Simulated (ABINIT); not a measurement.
# Pb (Lead): phonons and their coupling to the electrons, part 3 of 5

Wanted: the coupling constant λ of Pb (Lead) at ambient pressure.

ABINIT 10.8.3; DFT LDA, scalar-relativistic, plane waves, PseudoDojo norm-conserving pseudopotentials.

So far. Step 3 (Relaxation): The volume changes by -4.4 % in this run and stands -4.4 % from the first cell. Step 4 (Ground state): The cell stands at -0.38 GPa: the relaxation ran with a smoothed and higher cutoff and on another k mesh. The relaxed cell has a = 4.876 Å (conventional setting).

### 7. Interpolated phonon bands

anaddb transforms the dynamical matrices to force constants and back along the path; points of the mesh come back as solved, but for the sum rule and, in polar crystals, the LO-TO term at Γ; the rest is interpolation.

File anaddb.abi:

```
ddb_filepath "all_DDB"
output_file "anaddb.abo"
outdata_prefix "anaddb"
ifcflag 1
ngqpt 4 4 4
nqshft 1
q1shft 0.0 0.0 0.0
asr 1
chneut 0
dipdip 0
dipquad 0
quadquad 0
enunit 0
eivec 0
nph1l 62
qph1l 
    0.0 0.0 0.0 1.0
    0.05 0.0 0.05 1.0
    0.1 0.0 0.1 1.0
    0.15 0.0 0.15 1.0
    0.2 0.0 0.2 1.0
    0.25 0.0 0.25 1.0
    0.3 0.0 0.3 1.0
    0.35 0.0 0.35 1.0
    0.4 0.0 0.4 1.0
    0.45 0.0 0.45 1.0
    0.5 0.0 0.5 1.0
    0.5125 0.025 0.5125 1.0
    0.525 0.05 0.525 1.0
    0.5375 0.075 0.5375 1.0
    0.55 0.1 0.55 1.0
    0.5625 0.125 0.5625 1.0
    0.575 0.15 0.575 1.0
    0.5875 0.175 0.5875 1.0
    0.6 0.2 0.6 1.0
    0.6125 0.225 0.6125 1.0
    0.625 0.25 0.625 1.0
    0.375 0.375 0.75 1.0
    0.3375 0.3375 0.675 1.0
    0.3 0.3 0.6 1.0
    0.2625 0.2625 0.525 1.0
    0.225 0.225 0.45 1.0
    0.1875 0.1875 0.375 1.0
    0.15 0.15 0.3 1.0
    0.1125 0.1125 0.225 1.0
    0.075 0.075 0.15 1.0
    0.0375 0.0375 0.075 1.0
    0.0 0.0 0.0 1.0
    0.05 0.05 0.05 1.0
    0.1 0.1 0.1 1.0
    0.15 0.15 0.15 1.0
    0.2 0.2 0.2 1.0
    0.25 0.25 0.25 1.0
    0.3 0.3 0.3 1.0
    0.35 0.35 0.35 1.0
    0.4 0.4 0.4 1.0
    0.45 0.45 0.45 1.0
    0.5 0.5 0.5 1.0
    0.5 0.475 0.525 1.0
    0.5 0.45 0.55 1.0
    0.5 0.425 0.575 1.0
    0.5 0.4 0.6 1.0
    0.5 0.375 0.625 1.0
    0.5 0.35 0.65 1.0
    0.5 0.325 0.675 1.0
    0.5 0.3 0.7 1.0
    0.5 0.275 0.725 1.0
    0.5 0.25 0.75 1.0
    0.5 0.225 0.725 1.0
    0.5 0.2 0.7 1.0
    0.5 0.175 0.675 1.0
    0.5 0.15 0.65 1.0
    0.5 0.125 0.625 1.0
    0.5 0.1 0.6 1.0
    0.5 0.075 0.575 1.0
    0.5 0.05 0.55 1.0
    0.5 0.025 0.525 1.0
    0.5 0.0 0.5 1.0
```

File mrgddb.in:

```
all_DDB
merged
8
dfpt_gammao_DDB
dfpt_qo_DS1_DDB
dfpt_qo_DS2_DDB
dfpt_qo_DS3_DDB
dfpt_qo_DS4_DDB
dfpt_qo_DS5_DDB
dfpt_qo_DS6_DDB
dfpt_qo_DS7_DDB
```

Launch:

```
$ mrgddb < mrgddb.in > mrgddb.log
$ OMP_NUM_THREADS=1 anaddb anaddb.abi > anaddb.log
```

Numbers of over 12 decimals in the logs are rounded to 6 here.

anaddb.abo, the main output file:

```text
[banners, grids, parts of the stress and lines that vanish by symmetry left out]
-outvars_anaddb: echo values of input variables ----------------------

 Flags :
[...]
Phonon wavevector (reduced coordinates) :  0.00000  0.00000  0.00000
 Phonon energies in Hartree :
[...]
Phonon frequencies in cm-1    :
-  0.000000E+00  0.000000E+00  0.000000E+00
[...]
Phonon wavevector (reduced coordinates) :  0.05000  0.00000  0.05000
 Phonon energies in Hartree :
[...]
Phonon frequencies in cm-1    :
-  8.411965E+00  8.411965E+00  1.352455E+01
[...]
Phonon wavevector (reduced coordinates) :  0.10000  0.00000  0.10000
 Phonon energies in Hartree :
[...]
Phonon frequencies in cm-1    :
-  1.655233E+01  1.655233E+01  2.677457E+01
[...]
Phonon wavevector (reduced coordinates) :  0.15000  0.00000  0.15000
 Phonon energies in Hartree :
[...]
Phonon frequencies in cm-1    :
-  2.419910E+01  2.419910E+01  3.938345E+01
[...]
Phonon wavevector (reduced coordinates) :  0.20000  0.00000  0.20000
 Phonon energies in Hartree :
[...]
Phonon frequencies in cm-1    :
-  3.106849E+01  3.106849E+01  5.079279E+01
  Phonon wavevector (reduced coordinates) :  0.25000  0.00000  0.25000
 Phonon energies in Hartree :
[...]
Phonon frequencies in cm-1    :
-  3.664484E+01  3.664484E+01  6.023892E+01
  Phonon wavevector (reduced coordinates) :  0.30000  0.00000  0.30000
 Phonon energies in Hartree :
[...]
Phonon frequencies in cm-1    :
-  4.022897E+01  4.022897E+01  6.694942E+01
  Phonon wavevector (reduced coordinates) :  0.35000  0.00000  0.35000
 Phonon energies in Hartree :
[...]
Phonon frequencies in cm-1    :
-  4.132100E+01  4.132100E+01  7.054313E+01
  Phonon wavevector (reduced coordinates) :  0.40000  0.00000  0.40000
 Phonon energies in Hartree :
[...]
Phonon frequencies in cm-1    :
-  4.016311E+01  4.016311E+01  7.143366E+01
  Phonon wavevector (reduced coordinates) :  0.45000  0.00000  0.45000
 Phonon energies in Hartree :
[...]
Phonon frequencies in cm-1    :
-  3.807920E+01  3.807920E+01  7.089655E+01
  Phonon wavevector (reduced coordinates) :  0.50000  0.00000  0.50000
 Phonon energies in Hartree :
[...]
Phonon frequencies in cm-1    :
-  3.703989E+01  3.703989E+01  7.047798E+01
  Phonon wavevector (reduced coordinates) :  0.51250  0.02500  0.51250
 Phonon energies in Hartree :
[...]
Phonon frequencies in cm-1    :
-  3.709671E+01  3.738984E+01  7.044919E+01
  Phonon wavevector (reduced coordinates) :  0.52500  0.05000  0.52500
 Phonon energies in Hartree :
[...]
Phonon frequencies in cm-1    :
-  3.726312E+01  3.840724E+01  7.036227E+01
  Phonon wavevector (reduced coordinates) :  0.53750  0.07500  0.53750
 Phonon energies in Hartree :
[...]
Phonon frequencies in cm-1    :
-  3.752735E+01  4.000356E+01  7.021555E+01
[...]
Phonon wavevector (reduced coordinates) :  0.50000  0.17500  0.67500
 Phonon energies in Hartree :
[...]
Phonon frequencies in cm-1    :
-  4.935147E+01  4.966920E+01  6.516123E+01
  Phonon wavevector (reduced coordinates) :  0.50000  0.15000  0.65000
 Phonon energies in Hartree :
[...]
Phonon frequencies in cm-1    :
-  4.659762E+01  4.782379E+01  6.689385E+01
  Phonon wavevector (reduced coordinates) :  0.50000  0.12500  0.62500
 Phonon energies in Hartree :
[...]
Phonon frequencies in cm-1    :
-  4.403144E+01  4.562381E+01  6.823337E+01
  Phonon wavevector (reduced coordinates) :  0.50000  0.10000  0.60000
 Phonon energies in Hartree :
[...]
Phonon frequencies in cm-1    :
-  4.173293E+01  4.323755E+01  6.919850E+01
  Phonon wavevector (reduced coordinates) :  0.50000  0.07500  0.57500
 Phonon energies in Hartree :
[...]
Phonon frequencies in cm-1    :
-  3.979100E+01  4.089806E+01  6.983895E+01
  Phonon wavevector (reduced coordinates) :  0.50000  0.05000  0.55000
 Phonon energies in Hartree :
[...]
Phonon frequencies in cm-1    :
-  3.830276E+01  3.889343E+01  7.022282E+01
  Phonon wavevector (reduced coordinates) :  0.50000  0.02500  0.52500
 Phonon energies in Hartree :
[...]
Phonon frequencies in cm-1    :
-  3.736221E+01  3.752676E+01  7.041887E+01
  Phonon wavevector (reduced coordinates) :  0.50000  0.00000  0.50000
 Phonon energies in Hartree :
[...]
Phonon frequencies in cm-1    :
-  3.703989E+01  3.703989E+01  7.047798E+01
-
```

Elapsed: 0.52 s, on 1 thread of Arm Neoverse V1, shared host.

Numbers from this step:

```yaml
lowest_frequency_on_the_path: 0 cm⁻¹
```

Anaddb. Phonon branches along the path, in cm⁻¹:

```tsv
point	branch 1	branch 2	branch 3
Γ	0	0	0
halfway	37	37	60
X	37	37	70
halfway	38	44	70
U	40	57	67
jump to K	40	57	67
halfway	28	43	60
Γ	0	0	0
halfway	25	25	57
L	34	34	76
halfway	42	54	70
W	52	58	58
halfway	44	46	68
X	37	37	70
```

The phonon branches as a text plot (rows in cm⁻¹):

```
     75 |                                      ******
     71 |        ******                              **        **
     68 |       *      ****  **               *        *     **
     65 |                  **  *             *          *   *
     62 |                  **                              *
     59 |      *          *     *           *           ***
     55 |                *   **                        *   *
     52 |    **                  *                    *  ***
     49 |               *      *           *         *      **
     46 |              *                            *  **    *
     43 |        *              * **                  *       *
     40 |   *   * *** *******                      * *         *
     36 |      *     **      **  *        *       ***           *
     33 |                      *               ****
     30 |    **                     *         *
     27 |  *                    * **     *   *
     24 |   *                    *          *
     21 |                                  *
     17 |  *                      ***     *
     14 | *                          *  *
     11 |                           *    *
      8 | *                          *
      5 |                            *  *
      2 |*                            **
         Γ           X  U|K            Γ         L        W     X
```

All branches are real along the path.

### 8. Density of states

Sums over the zone need many more wavevectors than were solved, so the interpolation is sampled on a dense mesh.

File anaddb.abi:

```
ddb_filepath "all_DDB"
output_file "anaddb.abo"
outdata_prefix "anaddb"
ifcflag 1
ngqpt 4 4 4
nqshft 1
q1shft 0.0 0.0 0.0
asr 1
chneut 0
dipdip 0
dipquad 0
quadquad 0
prtdos 2
ng2qpt 16 16 16
dosdeltae 4.5563e-06
ntemper 11
temperinc 100.0
tempermin 0.0
```

Launch:

```
$ OMP_NUM_THREADS=1 anaddb anaddb.abi > anaddb.log
```

anaddb.abo, the main output file:

```text
[banners, grids, parts of the stress and lines that vanish by symmetry left out]
-outvars_anaddb: echo values of input variables ----------------------

 Flags :
     ifcflag         1
 Miscellaneous information :
         asr         1
      chneut         0
 Interatomic Force Constants Inputs :
      dipdip         0
     dipquad         0
    quadquad         0
      ifcana         0
      ifcout         0
 Description of grid 1 :
        brav         1
       ngqpt         4         4         4
      nqshft         1
      q1shft
                     0.00000000E+00  0.00000000E+00  0.00000000E+00
 Phonon DOS information :
   dosdeltae  4.55630000E-06
    dossmear  4.55633525E-06
 Description of grid 2 (Fourier interp. or BZ sampling):
      ng2qpt        16        16        16
      ngrids         4
      q2shft         0.00000000E+00  0.00000000E+00  0.00000000E+00

================================================================================

 read the DDB information and perform some checks

  ==== Info on the Cryst% object ====
 Real(R)+Recip(G) space primitive vectors, cartesian coordinates (Bohr,Bohr^-1):
 R(1)=  0.0000000  4.6069083  4.6069083  G(1)= -0.1085327  0.1085327  0.1085327
 R(2)=  4.6069083  0.0000000  4.6069083  G(2)=  0.1085327 -0.1085327  0.1085327
 R(3)=  4.6069083  4.6069083  0.0000000  G(3)=  0.1085327  0.1085327 -0.1085327
 Unit cell volume ucvol=  1.9555040E+02 bohr^3
 Angles (23,13,12)=  6.00000000E+01  6.00000000E+01  6.00000000E+01 degrees
 Time-reversal symmetry is present
 Reduced atomic positions [iatom, xred, symbol]:
    1)    0.0000000  0.0000000  0.0000000  Pb

 DDB file with 8 blocks has been read.

================================================================================

 Calculation of the interatomic forces

       Homogeneous q point set in the B.Z.
 Grid q points  :       64
  1)   0.00000000E+00  0.00000000E+00  0.00000000E+00
  2)   2.50000000E-01  0.00000000E+00  0.00000000E+00
  3)   5.00000000E-01  0.00000000E+00  0.00000000E+00
  4)  -2.50000000E-01  0.00000000E+00  0.00000000E+00
  5)   0.00000000E+00  2.50000000E-01  0.00000000E+00
  6)   2.50000000E-01  2.50000000E-01  0.00000000E+00
  7)   5.00000000E-01  2.50000000E-01  0.00000000E+00
  8)  -2.50000000E-01  2.50000000E-01  0.00000000E+00
  9)   0.00000000E+00  5.00000000E-01  0.00000000E+00
 10)   2.50000000E-01  5.00000000E-01  0.00000000E+00
 11)   5.00000000E-01  5.00000000E-01  0.00000000E+00
 12)  -2.50000000E-01  5.00000000E-01  0.00000000E+00
 13)   0.00000000E+00 -2.50000000E-01  0.00000000E+00
 14)   2.50000000E-01 -2.50000000E-01  0.00000000E+00
[...]
58)   2.50000000E-01  5.00000000E-01 -2.50000000E-01
 59)   5.00000000E-01  5.00000000E-01 -2.50000000E-01
 60)  -2.50000000E-01  5.00000000E-01 -2.50000000E-01
 61)   0.00000000E+00 -2.50000000E-01 -2.50000000E-01
 62)   2.50000000E-01 -2.50000000E-01 -2.50000000E-01
 63)   5.00000000E-01 -2.50000000E-01 -2.50000000E-01
 64)  -2.50000000E-01 -2.50000000E-01 -2.50000000E-01

 The interatomic forces have been obtained

================================================================================

 Calculation of phonon density of states

 Average speed of sound partial sums:     0.6133712301E-03 (at units)
-                                   =           1.3419 [km/s]

 Debye frequency from partial sums:     0.4118959237E-03 (Ha)
-                                 =     0.2710144986E+01 (THz)
-Debye temperature from partial sums:     0.1300664455E+03 (K)

 Average speed of sound:     0.6194935151E-03 (at units)
-                      =           1.3553 [km/s]

 Debye frequency from DOS:     0.4160072092E-03 (Ha)
-                        =     0.2737195945E+01 (THz)
-Debye temperature from DOS:     0.1313646868E+03 (K)

-
```

Elapsed: 0.55 s, on 1 thread.

Numbers from this step:

| Item | Value |
| --- | --- |
| share of modes beyond 3i cm⁻¹ on the dense interpolated mesh | 0 |
| zero-point energy per atom | 9.27 meV |
| heat capacity at 300 K | 24.82 J/(mol atoms K) |
| vibrational entropy at 300 K | 61.88 J/(mol atoms K) |

Tetrahedra. Phonon density of states against wavenumber; read off at these points:

```tsv
wavenumber (cm⁻¹)	phonon density of states (1/cm⁻¹/cell)
0.00	0
2.50	5.0e-5
5.00	2.0e-4
7.50	6.5e-4
10.00	0.00175
12.50	0.00262
15.00	0.00453
17.50	0.00612
20.00	0.00825
22.50	0.0113
25.00	0.0146
27.50	0.0195
30.00	0.0267
32.50	0.0359
35.00	0.0574
37.50	0.0698
40.00	0.112
41.00	0.155
42.50	0.114
45.00	0.0780
47.50	0.0594
50.00	0.0527
52.50	0.0491
55.00	0.0508
57.50	0.0489
60.00	0.0254
62.50	0.0249
65.00	0.0530
67.50	0.125
69.00	0.133
70.00	0.0986
72.50	0.0292
75.00	0.0121
77.50	0
```

Harmonic thermodynamic functions per atom, summed over the density of states scaled to three modes an atom; melting is ignored. Thermodynamic functions:

```tsv
T (K)	F_vib (meV/atom)	S (J/mol-atom/K)	C_V (J/mol-atom/K)
0	9.27	0	0
50	5.22	19.28	20.91
100	-9.22	34.98	23.83
200	-55.16	51.84	24.66
300	-114.4	61.88	24.82
400	-182.4	69.03	24.87
500	-257	74.58	24.9
600	-336.7	79.12	24.91
700	-420.7	82.96	24.92
800	-508.5	86.29	24.93
900	-599.5	89.22	24.93
1000	-693.3	91.85	24.93
```

At 300 K the heat capacity has reached 99 % of the Dulong-Petit value.

### 9. Levels on a dense mesh

The coupling is a sum over pairs of states at the Fermi level and needs a much denser mesh than the density does.

File nscf.abi:

```
# bands on a dense mesh
iscf -2
getden_filepath "gso_DEN"
tolwfr 1.0d-16
nbdbuf 2
prtwf 1

# basis, mesh and filling
ecut 24.0
ngkpt 24 24 24
nshiftk 1
shiftk 0.0 0.0 0.0
istwfk *1
occopt 7
tsmear 0.01
nband 13
nstep 100
diemac 1000000.0
prtebands 0
prtgsr 0

# cell and atoms
acell 3*1.0 Angstrom
rprim 
    0.0 2.437870892 2.437870892
    2.437870892 0.0 2.437870892
    2.437870892 2.437870892 0.0
ntypat 1
znucl 82
natom 1
typat 1
xred 
    0.0 0.0 0.0
pp_dirpath "./pseudo"
pseudos "Pb.upf"
```

Launch:

```
$ OMP_NUM_THREADS=1 mpirun -n 8 abinit nscf.abi > nscf.log
```

nscf.abo, the main output file:

```text
[banners, grids, parts of the stress and lines that vanish by symmetry left out]
- input  file    -> nscf.abi
- output file    -> nscf.abo
- root for input  files -> nscfi
[...]
Symmetries : space group Fm -3 m (#225); Bravais cF (face-center cubic)
[...]
mpw =        1121          nfft =       27000          nkpt =         413
[...]
== DATASET  1 ==================================================================
[...]
cutoff_energies: {ecut:  24.0, pawecutdg:  -1.0, }
[...]
-outvars: echo values of variables after computation
            acell      1.8897261259E+00  1.8897261259E+00  1.8897261259E+00 Bohr
================================================================================
```

Elapsed: 21 s, on 8 MPI ranks.

(Part 3 of 5 ends here.)

[Host names and launcher messages were left out of these logs when they were recorded.]

[Logs are printed without paths, hosts, clocks, repeated set-up lines and the standing remarks that a program may print on its own settings, such as how far it seeks lower states.]

[Hosts, paths, dates, database ids (printed as entryN), source tags and the programs' standing remarks are cut or masked in the printed files.]
